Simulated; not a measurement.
## Al3GaN4 (Pm): V_Ga, q = +1

How does the lattice of Al3GaN4 (Pm) respond to V_Ga at charge +1, and which states lie at the filling edge? The model is a cell of 96 host atoms with 1 Ga taken out.

Program: an electronic-structure code. Level of theory: plane-wave PAW DFT, PBEsol; relaxation and single points of a defect supercell at fixed charge in a uniform background. Results are calculated unless marked as measured.

## (1) Set-up

The cell holds 95 atoms: 36 Al, 11 Ga and 48 N. Its edges and angles: a = 10.087 Å, b = 9.390 Å, c = 10.836 Å, α = 90.0°, β = 90.0°, γ = 90.0°. It derives from Al3GaN4 (space group Pm). Nearest the centre at fractional (0.750, 0.667, 0.333): N71 at 1.93 Å, N86 at 1.93 Å, N87 at 1.94 Å, N84 at 1.96 Å, N37 at 3.09 Å, Al83 at 3.10 Å, Al66 at 3.10 Å, Al82 at 3.10 Å. The cell carries charge +1.

The host's dielectric constants go in as inputs: (4.99, 4.79, 4.80) for the electrons alone, (9.98, 8.63, 8.67) with the ions, from a response run on this crystal (DFPT, PBEsol) at that run's own cell.

The cell's shortest repeat is 9.4 Å.

The run is spin-polarised, with the moment locked to 2 μB.

## (2) Relaxation, PBEsol

Each atom starts 0.05 Å or so off its site in a random direction: a symmetric start keeps its symmetry, and would miss off-centre moves and Jahn–Teller distortions. Forces are taken at one point at (¼, ¼, ¼). The cell holds 1 electron fewer than the neutral one, with a uniform background that keeps it neutral on the whole. The moment is locked at 2 μB to get this spin state; other moments, where tried, are runs of their own.

Input file qp1_M2.relax/input.yaml:

```yaml
crystal:
  lattice:
    - [5.04346018, 0.0, 0.00012639]
    - [0.0, 3.13005226, 0.0]
    - [-0.00322408, 0.0, 5.41800952]
  atoms:
    - { symbol: Al, position: [0.50022857, 0.5, 0.16733093] }
    - { symbol: Al, position: [0.00091951, 0.5, 0.83480524] }
    - { symbol: Al, position: [0.00108727, 0.0, 0.33169215] }
    - { symbol: Ga, position: [0.49941951, 0.0, 0.66620202] }
    - { symbol: "N", position: [0.11117457, 0.0, 0.66632662] }
    - { symbol: "N", position: [0.12245535, 0.5, 0.16715505] }
    - { symbol: "N", position: [0.6251239, 0.5, 0.84019356] }
    - { symbol: "N", position: [0.62319033, 0.0, 0.32629544] }
  supercell: [2, 3, 2]
  defects: [{ vacancy: 83 }]
total_charge: 1
basis:
  ecutwfc: 420
  xc_grid: 2
hamiltonian:
  xc: pbesol
kpoints:
  mp_grid: { grid: [1, 1, 1], shift: [0.25, 0.25, 0.25] }
magnetization:
  spin_polarized: true
  initial_magnetization: 2
  spin_locking: { lock_magnetization: hard }
scf:
  occupations: { method: fixed }
  max_iter: 100
output:
  forces: true
  charged_corrections: { epsilon: [4.99, 4.79, 4.8], static_epsilon: [9.98, 8.63, 8.67] }
relax:
  f_tol: 0.02
  max_steps: 80
  random_displacement: { amplitude: 0.05, seed: 978 }
checkpoint:
  write: "../qp1_M2.relax.run"
  compress: false
  write_wavefunctions: true
  write_every: 100000
```

Started as:

```sh
$ dft run input.yaml --threads 4 --pin off --max-ram 14131MiB --backend cpu --events-out ev --progress --plain --runs-dir out
```

Numbers of over 12 decimals in the logs are rounded to 6 here.

What it wrote:

```text
[... repeated set-up lines and file paths are left out, and long positions are rounded to six places ...]
Engine: dft, aarch64-unknown-linux-gnu
Pseudopotentials: kind: paw
Pseudopotential: Al, paw, valence charge 3, recommended cutoff 420 eV (normal), Al.paw
Pseudopotential: Ga, paw, valence charge 13, recommended cutoff 420 eV (normal), Ga.paw
Pseudopotential: N, paw, valence charge 5, recommended cutoff 420 eV (normal), N.paw
Functional definition: PBEsol
  exchange = pbesol_x
  correlation = pbesol_c
Crystal: 95 atoms, lattice volume = 1026.364 Å³
Basis set: ecut = 420 eV, 20007 PW (Γ), exchange–correlation on 144×128×150 points (8 copies of the dense FFT grid, shifted against one another)
Bands: 341, of which v1, the nominal top of the filled ones, is band 245 counted from 1 (244 counted from 0)
Symmetry: 1 space group operations
k-points: 1
Non-local potential: Al, projectors of the file, l = 0: 2, l = 1: 2, l = 2: 1
Non-local potential: Ga, projectors of the file, l = 0: 2, l = 1: 2, l = 2: 3, l = 3: 1
Non-local potential: N, projectors of the file, l = 0: 2, l = 1: 2, l = 2: 1
PAW form: soft (Blöchl's): semilocal exchange-correlation on the pseudo side does not see the compensation charge
PAW frozen core: Al, regenerated for the run's functional, and the local potential with it (the file was generated under x = pbe(κ = 0.804, μ = 0.219515), c = pbe(β = 0.066725))
PAW frozen core: Ga, regenerated for the run's functional, and the local potential with it (the file was generated under x = pbe(κ = 0.804, μ = 0.219515), c = pbe(β = 0.066725))
PAW frozen core: N, regenerated for the run's functional, and the local potential with it (the file was generated under x = pbe(κ = 0.804, μ = 0.219515), c = pbe(β = 0.066725))
PAW one-centre angular grid: Al, 110 points (default); XC on 64 Gauss nodes
PAW one-centre angular grid: Ga, 590 points (default); XC on 64 Gauss nodes
PAW one-centre angular grid: N, 110 points (default); XC on 64 Gauss nodes
Initial density: superposition of atomic densities (chi_scale 0.1, normalization cell, long waves kept (reshape's long-wave potential 0.37 eV rms))
Starting moments: Σ|m| = 2 μB on 95 of 95 sites
Initial wavefunctions: pseudopotential atomic-orbital guess
Functional: x = pbesol(κ = 0.804, μ = 0.123457), c = pbesol(β = 0.046)
SCF iter   1: F=—  HF=-78398.291946 eV  |F-HF|=—  |Δ(HF+E_count)|=         —  Δρ=6.54e-2 (↑6.24e-2 ↓6.54e-2)  dr2=1.86e2  dr2_m=7.18e-1  M=2.000 μB ∫|m|=2.049 μB  β_m=0.30  ethr=3.10e-3  ⟨swp⟩=5.0  Hψ=2057  notcnv=0  defer=186
preconditioner: auto → Resta (q_TF=auto, 2.412 Å⁻¹)  ε∞=3.7  [insulator: Δε(μ)=0.094 eV  Ē_g=15.743 eV  n_scr=248 (ndim 8)  ℏωp=25.7 eV  f_vac=0.000  ε∞_Penn≈3.7]
spin=Collinear: Resta preconditioning applied to the charge; magnetization (m = ρ↑ − ρ↓) channel mixes plain (no charge-response kernel on spin).
SCF iter   2: F=—  HF=-78356.891359 eV  |F-HF|=—  |Δ(HF+E_count)|=    4.14e1  Δρ=3.47e-2 (↑3.46e-2 ↓3.47e-2)  dr2=5.29e1  dr2_m=4.52e-1  M=2.000 μB ∫|m|=2.039 μB  β_m=0.43  ethr=3.10e-3  ⟨swp⟩=2.0  Hψ=1197  notcnv=0  defer=187
SCF iter   3: F=—  HF=-78347.035408 eV  |F-HF|=—  |Δ(HF+E_count)|=    9.86e0  Δρ=2.67e-2 (↑2.32e-2 ↓2.67e-2)  dr2=3.49e1  dr2_m=1.88e-1  M=2.000 μB ∫|m|=2.075 μB  β_m=0.39  ethr=3.10e-3  ⟨swp⟩=3.0  Hψ=1199  notcnv=0  defer=187
SCF iter   4: F=—  HF=-78342.910017 eV  |F-HF|=—  |Δ(HF+E_count)|=    4.13e0  Δρ=1.49e-2 (↑1.49e-2 ↓1.43e-2)  dr2=1.05e1  dr2_m=4.02e-2  M=2.000 μB ∫|m|=2.142 μB  β_m=0.51  ethr=3.10e-3  ⟨swp⟩=2.5  Hψ=793  notcnv=0  defer=187
SCF iter   5: F=—  HF=-78343.323647 eV  |F-HF|=—  |Δ(HF+E_count)|=   4.14e-1  Δρ=1.62e-2 (↑1.43e-2 ↓1.62e-2)  dr2=1.50e1  dr2_m=7.34e-2  M=2.000 μB ∫|m|=2.110 μB  β_m=0.41  ethr=2.15e-3  ⟨swp⟩=3.0  Hψ=994  notcnv=0  defer=188
SCF iter   6: F=—  HF=-78341.879859 eV  |F-HF|=—  |Δ(HF+E_count)|=    1.44e0  Δρ=8.62e-3 (↑8.62e-3 ↓6.37e-3)  dr2=3.30e0  dr2_m=7.64e-2  M=2.000 μB ∫|m|=2.224 μB  β_m=0.53  ethr=2.15e-3  ⟨swp⟩=2.0  Hψ=517  notcnv=0  defer=187
SCF iter   7: F=—  HF=-78341.829796 eV  |F-HF|=—  |Δ(HF+E_count)|=   5.01e-2  Δρ=8.05e-3 (↑8.05e-3 ↓2.56e-3)  dr2=1.89e0  dr2_m=1.40e-1  M=2.000 μB ∫|m|=3.225 μB  β_m=0.47  ethr=6.74e-4  ⟨swp⟩=2.0  Hψ=672  notcnv=0  defer=188
SCF iter   8: F=—  HF=-78341.773331 eV  |F-HF|=—  |Δ(HF+E_count)|=   5.65e-2  Δρ=5.28e-3 (↑5.28e-3 ↓2.35e-3)  dr2=6.63e-1  dr2_m=7.06e-2  M=2.000 μB ∫|m|=2.715 μB  β_m=0.55  ethr=3.86e-4  ⟨swp⟩=2.0  Hψ=501  notcnv=0  defer=186
SCF iter   9: F=—  HF=-78341.810559 eV  |F-HF|=—  |Δ(HF+E_count)|=   3.72e-2  Δρ=4.16e-3 (↑4.16e-3 ↓1.61e-3)  dr2=3.36e-1  dr2_m=4.83e-2  M=2.000 μB ∫|m|=3.192 μB  β_m=0.55  ethr=1.35e-4  ⟨swp⟩=2.5  Hψ=651  notcnv=0  defer=188
SCF iter  10: F=—  HF=-78341.825495 eV  |F-HF|=—  |Δ(HF+E_count)|=   1.49e-2  Δρ=2.22e-3 (↑1.70e-3 ↓2.22e-3)  dr2=2.41e-1  dr2_m=4.93e-3  M=2.000 μB ∫|m|=2.962 μB  β_m=0.51  ethr=6.85e-5  ⟨swp⟩=2.5  Hψ=740  notcnv=0  defer=188
SCF iter  11: F=—  HF=-78341.816616 eV  |F-HF|=—  |Δ(HF+E_count)|=   8.88e-3  Δρ=2.18e-3 (↑2.18e-3 ↓8.32e-4)  dr2=6.69e-2  dr2_m=1.72e-2  M=2.000 μB ∫|m|=3.307 μB  β_m=0.72  ethr=4.92e-5  ⟨swp⟩=2.0  Hψ=610  notcnv=0  defer=188
SCF iter  12: F=—  HF=-78341.834738 eV  |F-HF|=—  |Δ(HF+E_count)|=   1.81e-2  Δρ=1.89e-3 (↑1.89e-3 ↓8.76e-4)  dr2=7.53e-2  dr2_m=7.73e-3  M=2.000 μB ∫|m|=3.344 μB  β_m=0.63  ethr=1.37e-5  ⟨swp⟩=3.0  Hψ=886  notcnv=0  defer=188
SCF iter  13: F=—  HF=-78341.831972 eV  |F-HF|=—  |Δ(HF+E_count)|=   2.77e-3  Δρ=1.41e-3 (↑1.41e-3 ↓4.87e-4)  dr2=2.22e-2  dr2_m=6.04e-3  M=2.000 μB ∫|m|=3.259 μB  β_m=0.67  ethr=1.37e-5  ⟨swp⟩=3.0  Hψ=816  notcnv=0  defer=188
SCF iter  14: F=—  HF=-78341.836047 eV  |F-HF|=—  |Δ(HF+E_count)|=   4.07e-3  Δρ=2.15e-3 (↑2.15e-3 ↓2.41e-4)  dr2=5.49e-2  dr2_m=1.20e-2  M=2.000 μB ∫|m|=3.176 μB  β_m=0.43  ethr=4.53e-6  ⟨swp⟩=2.0  Hψ=772  notcnv=0  defer=188  recentre
SCF iter  15: F=—  HF=-78341.836376 eV  |F-HF|=—  |Δ(HF+E_count)|=   3.29e-4  Δρ=9.20e-4 (↑9.20e-4 ↓5.58e-4)  dr2=1.13e-2  dr2_m=3.49e-3  M=2.000 μB ∫|m|=3.236 μB  β_m=0.53  ethr=4.53e-6  ⟨swp⟩=2.0  Hψ=773  notcnv=0  defer=188
SCF iter  16: F=—  HF=-78341.844240 eV  |F-HF|=—  |Δ(HF+E_count)|=   7.86e-3  Δρ=5.93e-4 (↑5.93e-4 ↓5.64e-4)  dr2=5.83e-3  dr2_m=2.34e-3  M=2.000 μB ∫|m|=3.235 μB  β_m=0.61  ethr=2.31e-6  ⟨swp⟩=2.5  Hψ=1062  notcnv=0  defer=188
SCF iter  17: F=—  HF=-78341.849690 eV  |F-HF|=—  |Δ(HF+E_count)|=   5.45e-3  Δρ=1.39e-3 (↑1.39e-3 ↓4.59e-4)  dr2=2.25e-2  dr2_m=6.28e-3  M=2.000 μB ∫|m|=3.097 μB  β_m=0.82  ethr=1.19e-6  ⟨swp⟩=3.0  Hψ=1085  notcnv=0  defer=188  recentre
[...]
[... the SCF cycles and remarks between the steps are left out from here to the last step ...]
relax step   2: F+E_penalty+E_count = -78343.98297026 eV  Δ(F+E_penalty+E_count) = -2.089e0 eV  max|allowed force component| = 1.029e0 eV/Å  Δτ_max = 0.1529 Å  (8 SCF iters, dr2 threshold 1.00e-4 eV, accepted)
relax step   3: F+E_penalty+E_count = -78344.77649965 eV  Δ(F+E_penalty+E_count) = -7.935e-1 eV  max|allowed force component| = 1.243e-1 eV/Å  Δτ_max = 0.1067 Å  (7 SCF iters, dr2 threshold 6.62e-5 eV, accepted)
relax step   4: F+E_penalty+E_count = -78344.78524463 eV  Δ(F+E_penalty+E_count) = -8.745e-3 eV  max|allowed force component| = 5.706e-2 eV/Å  Δτ_max = 0.0178 Å  (8 SCF iters, dr2 threshold 9.66e-7 eV, accepted)
relax step   5: F+E_penalty+E_count = -78344.78666685 eV  Δ(F+E_penalty+E_count) = -1.422e-3 eV  max|allowed force component| = 3.435e-2 eV/Å  Δτ_max = 0.0179 Å  (8 SCF iters, accepted)
SCF iter   1: F=—  HF=-78344.787004 eV  |F-HF|=—  |Δ(HF+E_count)|=         —  Δρ=3.00e-4 (↑3.00e-4 ↓2.60e-4)  dr2=8.07e-4  dr2_m=3.26e-4  M=2.000 μB ∫|m|=3.654 μB  β_m=0.30  ethr=1.59e-6  ⟨swp⟩=5.0  Hψ=1330  notcnv=0  defer=188
SCF iter   2: F=—  HF=-78344.787085 eV  |F-HF|=—  |Δ(HF+E_count)|=   8.14e-5  Δρ=2.07e-4 (↑2.07e-4 ↓1.80e-4)  dr2=3.59e-4  dr2_m=1.67e-4  M=2.000 μB ∫|m|=3.654 μB  β_m=0.61  ethr=1.65e-7  ⟨swp⟩=1.5  Hψ=699  notcnv=0  defer=184
SCF iter   3: F=—  HF=-78344.787235 eV  |F-HF|=—  |Δ(HF+E_count)|=   1.50e-4  Δρ=3.42e-5 (↑3.42e-5 ↓3.17e-5)  dr2=3.26e-5  dr2_m=3.19e-6  M=2.000 μB ∫|m|=3.654 μB  β_m=0.59  ethr=7.33e-8  ⟨swp⟩=2.0  Hψ=987  notcnv=0  defer=185
SCF iter   4: F=—  HF=-78344.787364 eV  |F-HF|=—  |Δ(HF+E_count)|=   1.29e-4  Δρ=1.45e-5 (↑1.45e-5 ↓1.37e-5)  dr2=5.65e-6  dr2_m=5.51e-7  M=2.000 μB ∫|m|=3.654 μB  β_m=0.67  ethr=6.65e-9  ⟨swp⟩=2.0  Hψ=955  notcnv=0  defer=184
SCF iter   5: F=—  HF=-78344.787364 eV  |F-HF|=—  |Δ(HF+E_count)|=   3.18e-7  Δρ=7.14e-6 (↑7.14e-6 ↓6.67e-6)  dr2=1.97e-6  dr2_m=7.91e-8  M=2.000 μB ∫|m|=3.654 μB  β_m=0.59  ethr=1.15e-9  ⟨swp⟩=2.0  Hψ=979  notcnv=0  defer=184
iter 6 did not close the SCF: its close was put off for a magnetic moment that had not settled (scf_convergence_deferred on its scf_iter line)
SCF iter   6: F=-78344.787364 eV  HF=-78344.787364 eV  |F-HF|=5.79e-9  |Δ(HF+E_count)|=   2.55e-7  Δρ=1.77e-6 (↑1.77e-6 ↓1.73e-6)  dr2=5.71e-8  dr2_m=1.52e-8  M=2.000 μB ∫|m|=3.654 μB  β_m=0.70  ethr=2.04e-11  ⟨swp⟩=3.0  Hψ=2158  notcnv=0
SCF iter   7: F=-78344.787364 eV  HF=-78344.787364 eV  |F-HF|=1.22e-8  |Δ(HF+E_count)|=   1.59e-8  Δρ=8.60e-7 (↑8.60e-7 ↓7.99e-7)  dr2=2.14e-8  dr2_m=2.12e-9  M=2.000 μB ∫|m|=3.654 μB  ethr=1.17e-11  ⟨swp⟩=1.0  Hψ=1677  notcnv=0
SCF 6 converged in 7 iterations: F = -78344.787364 eV  dr2 = 2.14e-8
relax step   6: F+E_penalty+E_count = -78344.78736424 eV  Δ(F+E_penalty+E_count) = -6.974e-4 eV  max|allowed force component| = 2.435e-3 eV/Å  Δτ_max = 0.0074 Å  (7 SCF iters, accepted)
NSCF: frozen V_eff on 1 k-points
the band table was solved once a step of the walk had ended and its energy, with any forces and stress, was formed, with the checks that follow a solve (3313 applications of the Hamiltonian). They found nothing against the state; [...]
SCF converged after 7 iterations
Stability checked in part: among states of this total moment the steps that led to this state did not find it unstable. No probe was made; neither looks for a lower state of another moment (fixed_total_moment; see scf.lower_state_search)
Magnetization: 2.0000 μB (246.0000 up, 244.0000 down)
Absolute magnetization: 3.6650 μB (∫|ρ↑−ρ↓|, with the PAW one-centre terms)
Spin contamination: 0.7255 ħ² per cell (⟨S²⟩ above its minimum at these occupations)
Per-site moments (μB) at R_I (Å): [(3.9753544257945295e-5, 0.774803), (3.4103030756712046e-5, 0.781110), (0.000130245, 0.781658), [... 92 left out ...]
Free energy (F): -78344.787364 eV
Harris-Foulkes:  -78344.787364 eV  (|F-HF|=1.22e-8)
Internal energy: -78344.787364 eV  (E = F + TS)
E sigma→0 (E₀):  -78344.787364 eV
Fermi energy:    7.247028 (↑ 7.235094, ↓ 7.247028) eV
--- Per-component energies (eV) ---
  E_band       = 176.094831
  E_kinetic    = 8532.955301
  E_local      = -36766.695990  (includes V_loc(G=0)·N_el)
  E_nonlocal   = 7282.744119
  E_hartree    = 16094.398062
  E_xc         = -5073.283599
  E_vxc        = -5396.575541  (∫ρ·V_xc dr)
  E_paw        = -43755.695472  (= ΣΔE_a)
  E_vpaw       = -5665.133648  (= ΣTr[D̂ρ^β])
  E_aug_tail   = 0.003588  (compensation charges beyond the density's cutoff)
  E_ewald      = -24670.743879
  E_core_change = 11.530504  (= ΣΔE_core)
  E_smearing   = -0.000000  (= −TS)
  E_closure    = -0.000000  (closes the sum)
  E_deformation_potential = 17.096136  (in the stress; not in F)
  Σ components = -78344.787364   (vs F -78344.787364, Δ=0.00e0)
--- Forces (eV/Å), atoms counted from 1 ---
  atom   1  Al     0.00106479     0.00043778    -0.00059473
  atom   2  Al    -0.00036076     0.00006934     0.00114250
  [... 15 atoms left out ...]
  atom  18  Al    -0.00030593     0.00050517     0.00043300
  [... 15 atoms left out ...]
  atom  34  Al    -0.00005070     0.00000372     0.00086152
  [... 2 atoms left out ...]
  atom  37  N      0.00084687    -0.00077774     0.00107086
  [... 28 atoms left out ...]
  atom  66  Al     0.00134303     0.00022471     0.00131614
  [... 4 atoms left out ...]
  atom  71  N      0.00101591     0.00080955    -0.00026748
  [... 10 atoms left out ...]
  atom  82  Al     0.00027477    -0.00024984     0.00132683
  atom  83  Al    -0.00020752    -0.00008268    -0.00072835
  atom  84  N      0.00074933    -0.00019209     0.00027566
  [... 1 atom left out ...]
  atom  86  N      0.00094948    -0.00029306    -0.00097090
  atom  87  N      0.00040491     0.00072803    -0.00147973
  [... 8 atoms left out ...]
  max |Σ_I F_I| component: 5.69e-5 eV/Å
--- Charged-cell corrections in eV (Makov–Payne, q = +1.000 e, ε = [9.980, 8.630, 8.670]) ---
  F (periodic)     = -78344.787364  (uncorrected; the corrections below are reported, never added to it)
  E_corr1          = +0.221687  (monopole, q²α_M/2ε̄L, of the cell on which ε is isotropic)
  F Makov-Payne    = -78344.565678  (F + E_corr1; no measured alignment; for a localised charge, not one spread in a band: unchecked)
  no potential alignment in this run, which stands beside a crystal: run the host's input off dft write-host-input, and read the two finished runs by dft place-levels (neither reads a slab, a wire or a sheet, whose cell leaves a vacuum)
--- Band table (eV) ---
  k-point 0 ↑: bands = ["-7.7675", "-7.4628", "-7.3901", "-7.3193", [... 333 left out ...] "17.2130", "17.2358", "17.2846", "17.3119"]
  k-point 0 ↓: bands = ["-7.7369", "-7.4251", "-7.3800", "-7.2732", [... 333 left out ...] "17.2280", "17.2563", "17.2957", "17.3294"]
--- Relaxed structure (6 steps of the walk, 6 accepted, 0 SCFs on fresh bases) ---
  F+E_penalty+E_count = -78344.78736424 eV   max|allowed force component| = 2.435e-3 eV/Å
  atoms:
    - { symbol: Al, position: [0.249565, 0.166393, 0.082494] }
    - { symbol: Al, position: [0.001502, 0.166329, 0.416616] }
    [... 15 atoms left out ...]
    - { symbol: Al, position: [0.003611, 0.499824, 0.416536] }
    [... 15 atoms left out ...]
    - { symbol: Al, position: [0.004236, 0.833364, 0.416929] }
    [... 2 atoms left out ...]
    - { symbol: N, position: [0.054549, 0.666541, 0.332226] }
    [... 28 atoms left out ...]
    - { symbol: Al, position: [0.500018, 0.496397, 0.418896] }
    [... 4 atoms left out ...]
    - { symbol: N, position: [0.817326, 0.482443, 0.427813] }
    [... 10 atoms left out ...]
    - { symbol: Al, position: [0.500678, 0.836538, 0.418917] }
    - { symbol: Al, position: [0.500639, 0.666427, 0.162038] }
    - { symbol: N, position: [0.534223, 0.666222, 0.333166] }
    [... 1 atom left out ...]
    - { symbol: N, position: [0.818555, 0.851241, 0.428592] }
    - { symbol: N, position: [0.818160, 0.666375, 0.143843] }
    [... 8 atoms left out ...]
```

Elapsed: 6.1 min, on 4 threads of Arm Neoverse V2, shared host; peak memory 3.7 GiB; 24 min of CPU time.

Relaxation path:

| step | energy less that of the first step (eV) | largest force component (eV/Å) |
| --- | --- | --- |
| 1 | 0.0000 | 1.8662 |
| 2 | -2.0893 | 1.0293 |
| 3 | -2.8828 | 0.1243 |
| 4 | -2.8916 | 0.0571 |
| 5 | -2.8930 | 0.0344 |
| 6 | -2.8937 | 0.0024 |

The atoms that moved most (Å, from the sites as typed, ahead of the random displacement, the mean shift of all atoms taken out):

| atom | dx | dy | dz | length |
| --- | --- | --- | --- | --- |
| N84 | -0.214 | -0.002 | 0.007 | 0.214 |
| N87 | 0.068 | -0.001 | -0.202 | 0.213 |
| N86 | 0.062 | 0.170 | 0.099 | 0.207 |
| N71 | 0.050 | -0.163 | 0.091 | 0.193 |
| Al73 | -0.030 | 0.017 | 0.039 | 0.052 |
| Al88 | -0.025 | -0.007 | 0.043 | 0.051 |
| Ga52 | -0.025 | -0.002 | -0.040 | 0.047 |
| Ga68 | -0.026 | 0.000 | -0.037 | 0.045 |

The largest force component ends at 0.0024 eV/Å, within the tolerance of 0.02 eV/Å. The energy fell by 2.89 eV, counted from the randomly displaced start.

Neighbours of the ideal centre at the end:

| atom | distance (Å) |
| --- | --- |
| N71 | 2.124 |
| N86 | 2.134 |
| N87 | 2.164 |
| N84 | 2.174 |
| N37 | 3.075 |
| Al82 | 3.118 |
| Al83 | 3.121 |
| Al66 | 3.125 |
| Ga52 | 3.127 |
| Ga68 | 3.132 |
| Al18 | 3.135 |
| Al34 | 3.141 |
| Al81 | 3.148 |
| Al35 | 3.150 |
| Al65 | 3.153 |
| Al73 | 3.154 |

[end of part 1 of 3]

[Logs are printed without paths, hosts, clocks, repeated set-up lines and the standing remarks that a program may print on its own settings, such as how far it seeks lower states.]

[Hosts, paths, dates, database ids (printed as entryN), source tags and the programs' standing remarks are cut or masked in the printed files.]

[A defect's name tells the site on which it was built; relaxed atoms can leave that site.]

[For some hosts the program warned that the k-mesh of the response run may be too coarse for force constants and the static dielectric constant; such warnings are not shown here.]
